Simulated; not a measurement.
# Bands, cutoff and cost in G0W0 for Ge3N4 (P6_3/m)

Wanted: a G0W0 gap for Ge3N4 (P6_3/m) that is converged in bands and cutoff, or an estimate of the limit.

Program: an electronic-structure code. Level of theory: G0W0 on PBE, plane waves, PAW. Results are calculated unless marked as measured.

Most raw output is cut from this account.

## Step 1: Starting point

Symmetry: P6_3/m, No. 176, hexagonal system. The conventional cell has a = 8.051 Å, b = 8.051 Å, c = 3.084 Å, α = 90.00°, β = 90.00°, γ = 120.00°. Nearest to Ge lie 4 N at 1.83 to 1.85 Å. Nearest to N lie 3 Ge at 1.83 Å. Nearest to N lie 3 Ge at 1.84 to 1.85 Å. Farther neighbours and most contacts between anions are not listed.

Coordinates:

```xyz
14
Lattice="8.0509 0.0000 0.0000 -4.0255 6.9723 0.0000 0.0000 0.0000 3.0835" Properties=species:S:1:pos:R:3 pbc="T T T"
Ge    5.7275    1.6419    2.3126
Ge    1.4418    5.7811    0.7709
Ge    0.2602    2.8331    0.7709
Ge    3.7653    4.1392    2.3126
Ge    2.5836    1.1912    2.3126
Ge   -1.7020    5.3304    0.7709
N     4.0255    2.3241    2.3126
N     0.0000    4.6482    0.7709
N     1.4755    6.7821    2.3126
N     2.9152    4.6689    0.7709
N     6.6112    2.1132    0.7709
N    -2.5858    4.8591    2.3126
N     2.5499    0.1902    0.7709
N     1.1102    2.3034    2.3126
```

The cell and positions are those that the Materials Project relaxed with its own functionals (PBE, PBE+U or r2SCAN), kept fixed. The default PAW set here is soft_2. Its files were made with PBE.

## Step 2: 130 empty bands, screening to 48 eV

Now the one-shot GW correction: screening in the RPA, then the self-energy of the levels asked for.

Input file input.yaml:

```yaml
crystal:
  lattice:
    - [8.0509314886, 0.0, 0.0]
    - [-4.0254657443, 6.9723111933, 0.0]
    - [0.0, 0.0, 3.08352139]
  atoms:
    - { symbol: Ge, position: [0.8291483, 0.2354845, 0.75] }
    - { symbol: Ge, position: [0.5936638, 0.8291483, 0.25] }
    - { symbol: Ge, position: [0.2354845, 0.4063362, 0.25] }
    - { symbol: Ge, position: [0.7645155, 0.5936638, 0.75] }
    - { symbol: Ge, position: [0.4063362, 0.1708517, 0.75] }
    - { symbol: Ge, position: [0.1708517, 0.7645155, 0.25] }
    - { symbol: "N", position: [0.66666667, 0.33333333, 0.75] }
    - { symbol: "N", position: [0.33333333, 0.66666667, 0.25] }
    - { symbol: "N", position: [0.6696316, 0.97271698, 0.75] }
    - { symbol: "N", position: [0.69691462, 0.6696316, 0.25] }
    - { symbol: "N", position: [0.97271698, 0.30308538, 0.25] }
    - { symbol: "N", position: [0.02728302, 0.69691462, 0.75] }
    - { symbol: "N", position: [0.3303684, 0.02728302, 0.25] }
    - { symbol: "N", position: [0.30308538, 0.3303684, 0.75] }
kpoints:
  mp_grid: { grid: [3, 3, 4] }
hamiltonian:
  xc: pbe
scf:
  occupations: { method: fixed }
gw:
  n_empty_bands: 130
  ecut_chi: 48
  qp_bands: [v4, c4]
  qp_kpoints: band_edges
  screening: { model: contour_deformation }
```

The run is started by

```bash
$ dft run input.yaml --threads 2 --pin off --max-ram 92160MiB --backend cuda --events-out ev --progress --plain --runs-dir out --devices 1 --max-vram 13GiB  # rebuilt from the run's record
```

The job ended after 8.4 s (1 × NVIDIA H100 80GB HBM3 (shared by 6 runs) with 2 threads of AMD EPYC 7R13 (Zen 3), shared host; peak memory 1.2 GiB).

This step gave:

```yaml
bands_summed: 192
rpa_eps_infinity_on_this_mesh_eigenvalues: 4.985, 4.985, 5.649
plane_waves_in_the_screening_matrix: 129
q_points_in_the_mesh: 36
g0w0_gap_on_the_mesh: 3.471 eV
k_of_the_valence_top: 0, 0, 0
k_of_the_conduction_bottom: 0, 0, 0
starting_gap_on_the_mesh: 2.161 eV
z_at_the_valence_top: 0.7740
z_at_the_conduction_bottom: 0.8169
least_direct_g0w0_gap_on_the_computed_points: 3.471 eV
```

The gap on the mesh goes from 2.16 eV to 3.47 eV, a correction of +1.31 eV. Between the two edge states, bare exchange in place of the xc potential would open the gap by 9.06 eV, and correlation takes back 7.75 eV.

## Step 3: 369 empty bands, screening to 96 eV

Another rung: the empty bands reach about as high as the screening cutoff, so the two stay in balance.

Changes to input.yaml since step 2:

```diff
@@ -27,4 +27,4 @@
 gw:
-  n_empty_bands: 130
-  ecut_chi: 48
+  n_empty_bands: 369
+  ecut_chi: 96
   qp_bands: [v4, c4]
```

The job ended after 18 s (1 × NVIDIA H100 80GB HBM3 (shared by 6 runs) with 2 threads; peak memory 1.5 GiB).

This step gave:

| Item | Value |
| --- | --- |
| bands summed | 431 |
| RPA ε∞ on this mesh (eigenvalues) | 4.889, 4.889, 5.521 |
| plane waves in the screening matrix | 377 |
| q-points in the mesh | 36 |
| G0W0 gap on the mesh | 3.642 eV |
| k of the valence top | 0, 0, 0 |
| k of the conduction bottom | 0, 0, 0 |
| starting gap on the mesh | 2.161 eV |
| Z at the valence top | 0.7670 |
| Z at the conduction bottom | 0.8080 |
| least direct G0W0 gap on the computed points | 3.642 eV |

Against the run with 3×3×4 mesh, 130 empty bands, screening to 48 eV, the gap moves by +0.17 eV.

## Step 4: 795 empty bands, screening to 160 eV

Changes to input.yaml since step 3:

```diff
@@ -27,4 +27,4 @@
 gw:
-  n_empty_bands: 369
-  ecut_chi: 96
+  n_empty_bands: 795
+  ecut_chi: 160.0
   qp_bands: [v4, c4]
```

It took 39 s on 1 × NVIDIA H100 80GB HBM3 (shared by 6 runs) with 2 threads; peak memory 2.4 GiB.

Numbers from this step:

```yaml
bands_summed: 857
rpa_eps_infinity_on_this_mesh_eigenvalues: 4.874, 4.874, 5.496
plane_waves_in_the_screening_matrix: 793
g0w0_gap_on_the_mesh: 3.639 eV
k_of_the_valence_top: 0, 0, 0
k_of_the_conduction_bottom: 0, 0, 0
starting_gap_on_the_mesh: 2.161 eV
least_direct_g0w0_gap_on_the_computed_points: 3.639 eV
```

Against the run with 3×3×4 mesh, 369 empty bands, screening to 96 eV, the gap moves by −0.004 eV.

## Step 5: Changing the frequency model: 3×3×4 mesh, 369 empty bands, screening to 96 eV, plasmon pole

A plasmon pole stands in for the full frequency dependence of the screening; this run shows what that costs in accuracy. Bands and cutoff differ from the step before, so it is read against an earlier run that matches them.

Changes to input.yaml since step 4:

```diff
@@ -27,6 +27,6 @@
 gw:
-  n_empty_bands: 795
-  ecut_chi: 160.0
+  n_empty_bands: 369
+  ecut_chi: 96
   qp_bands: [v4, c4]
   qp_kpoints: band_edges
-  screening: { model: contour_deformation }
+  screening: { model: godby_needs }
```

Elapsed: 26 s, on 1 × NVIDIA H100 80GB HBM3 (shared by 6 runs) with 2 threads; peak memory 2.2 GiB; 43 s of CPU time.

Numbers from this step:

```
bands summed                                 : 431
plasmon-pole fit frequency                   : 31.43 eV
RPA ε∞ on this mesh (eigenvalues)            : 4.889, 4.889, 5.521
plane waves in the screening matrix          : 377
G0W0 gap on the mesh                         : 3.643 eV
k of the valence top                         : 0, 0, 0
k of the conduction bottom                   : 0, 0, 0
starting gap on the mesh                     : 2.161 eV
least direct G0W0 gap on the computed points : 3.643 eV
```

Against the run with 3×3×4 mesh, 369 empty bands, screening to 96 eV, the gap moves by +0.001 eV.

## Step 6: Changing the files: 3×3×4 mesh, 369 empty bands, screening to 96 eV, hard PAW files

Other atomic data (hard PAW) test the pseudisation: the cutoff goes from 420 to 870 eV, with the same valence electrons.

Changes to input.yaml since step 5:

```diff
@@ -24,2 +24,3 @@
   xc: pbe
+  pseudopotentials: { kind: paw, source: dft }
 scf:
@@ -31,2 +32,2 @@
   qp_kpoints: band_edges
-  screening: { model: godby_needs }
+  screening: { model: contour_deformation }
```

Elapsed: 60 s, on 1 × NVIDIA H100 80GB HBM3 (shared by 6 runs) with 2 threads; peak memory 2.2 GiB; 79 s of CPU time.

Numbers from this step:

- bands summed: 431
- RPA ε∞ on this mesh (eigenvalues): 4.877, 4.877, 5.503
- plane waves in the screening matrix: 377
- G0W0 gap on the mesh: 3.665 eV
- k of the valence top: 0, 0, 0
- k of the conduction bottom: 0, 0, 0
- starting gap on the mesh: 2.181 eV
- least direct G0W0 gap on the computed points: 3.665 eV

Against the run with 3×3×4 mesh, 369 empty bands, screening to 96 eV, the gap moves by +0.02 eV, while the start moved by +0.02 eV.

## Step 7: The runs together

Times are wall times on 1 × NVIDIA H100 80GB HBM3 (shared by 6 runs) with 2 threads of AMD EPYC 7R13 (Zen 3), shared host, good to a factor of about two.

| mesh | files | frequency | bands summed | cutoff (eV) | start (eV) | G0W0 (eV) | time | host memory (GiB) |
| --- | --- | --- | --- | --- | --- | --- | --- | --- |
| 3×3×4 | default PAW | contour deformation | 192 | 48 | 2.161 | 3.471 | 8.4 s | 1.2 |
| 3×3×4 | default PAW | contour deformation | 431 | 96 | 2.161 | 3.642 | 18 s | 1.5 |
| 3×3×4 | default PAW | contour deformation | 857 | 160 | 2.161 | 3.639 | 39 s | 2.4 |
| 3×3×4 | default PAW | plasmon pole | 431 | 96 | 2.161 | 3.643 | 26 s | 2.2 |
| 3×3×4 | hard PAW | contour deformation | 431 | 96 | 2.181 | 3.665 | 60 s | 2.2 |

How the two edges are built up, in eV (the quasiparticle level is the starting level plus Σx plus Σc less Vxc):

| run | edge | start | Σx | Σc | Vxc | Z | QP |
| --- | --- | --- | --- | --- | --- | --- | --- |
| 192 bands | valence top | 8.88 | -22.51 | 4.18 | -18.24 | 0.77 | 8.80 |
| 192 bands | conduction bottom | 11.04 | -12.85 | -3.57 | -17.65 | 0.82 | 12.27 |
| 431 bands | valence top | 8.88 | -22.51 | 3.79 | -18.24 | 0.77 | 8.41 |
| 431 bands | conduction bottom | 11.04 | -12.85 | -3.79 | -17.65 | 0.81 | 12.05 |
| 857 bands | valence top | 8.88 | -22.51 | 3.51 | -18.24 | 0.76 | 8.13 |
| 857 bands | conduction bottom | 11.04 | -12.85 | -4.07 | -17.65 | 0.80 | 11.77 |

## Step 8: Summary of results

```yaml
192_bands_48_ev: 3.471 eV
431_bands_96_ev: 3.642 eV
857_bands_160_ev: 3.639 eV
mesh_and_start: 3×3×4, PBE
```

In words: From 192 to 857 bands the gap moves by +0.17 eV while the time grows 4.7-fold. Σc changes by −0.67 eV at the valence top and −0.50 eV at the conduction bottom, so the levels themselves move more than the gap between them. The gap turns back along the series, so no limit is drawn from it. The plasmon-pole model gives +0.001 eV against contour deformation, 0 % of the correction, and saved no time in this program. Hard PAW files move the gap by +0.02 eV at equal bands and cutoff, +0.02 eV of it in the start. The 3×3×4 mesh is coarse for this cell (its supercell is 12 Å along the shortest edge). The RPA ε∞ on it, from the PBE start, is 4.87 and 5.50; such meshes misread the long-range screening, most where the gap is narrow. The many-body steps are scalar-relativistic: spin-orbit coupling is not in them.

[Paths, hosts, dates, memory and timing lines, banners, echoed tables and standing remarks are left out of the program output.]

[Logs are printed without paths, hosts, clocks, repeated set-up lines and the standing remarks that a program may print on its own settings, such as how far it seeks lower states.]

[Runs of the session that timed out or met a known fault of the program may be left out.]

[Cells called generated may have been cut or substituted from an entry of the Crystallography Open Database or the Materials Project.]

[Hosts, paths, dates, database ids (printed as entryN), source tags and the programs' standing remarks are cut or masked in the printed files.]
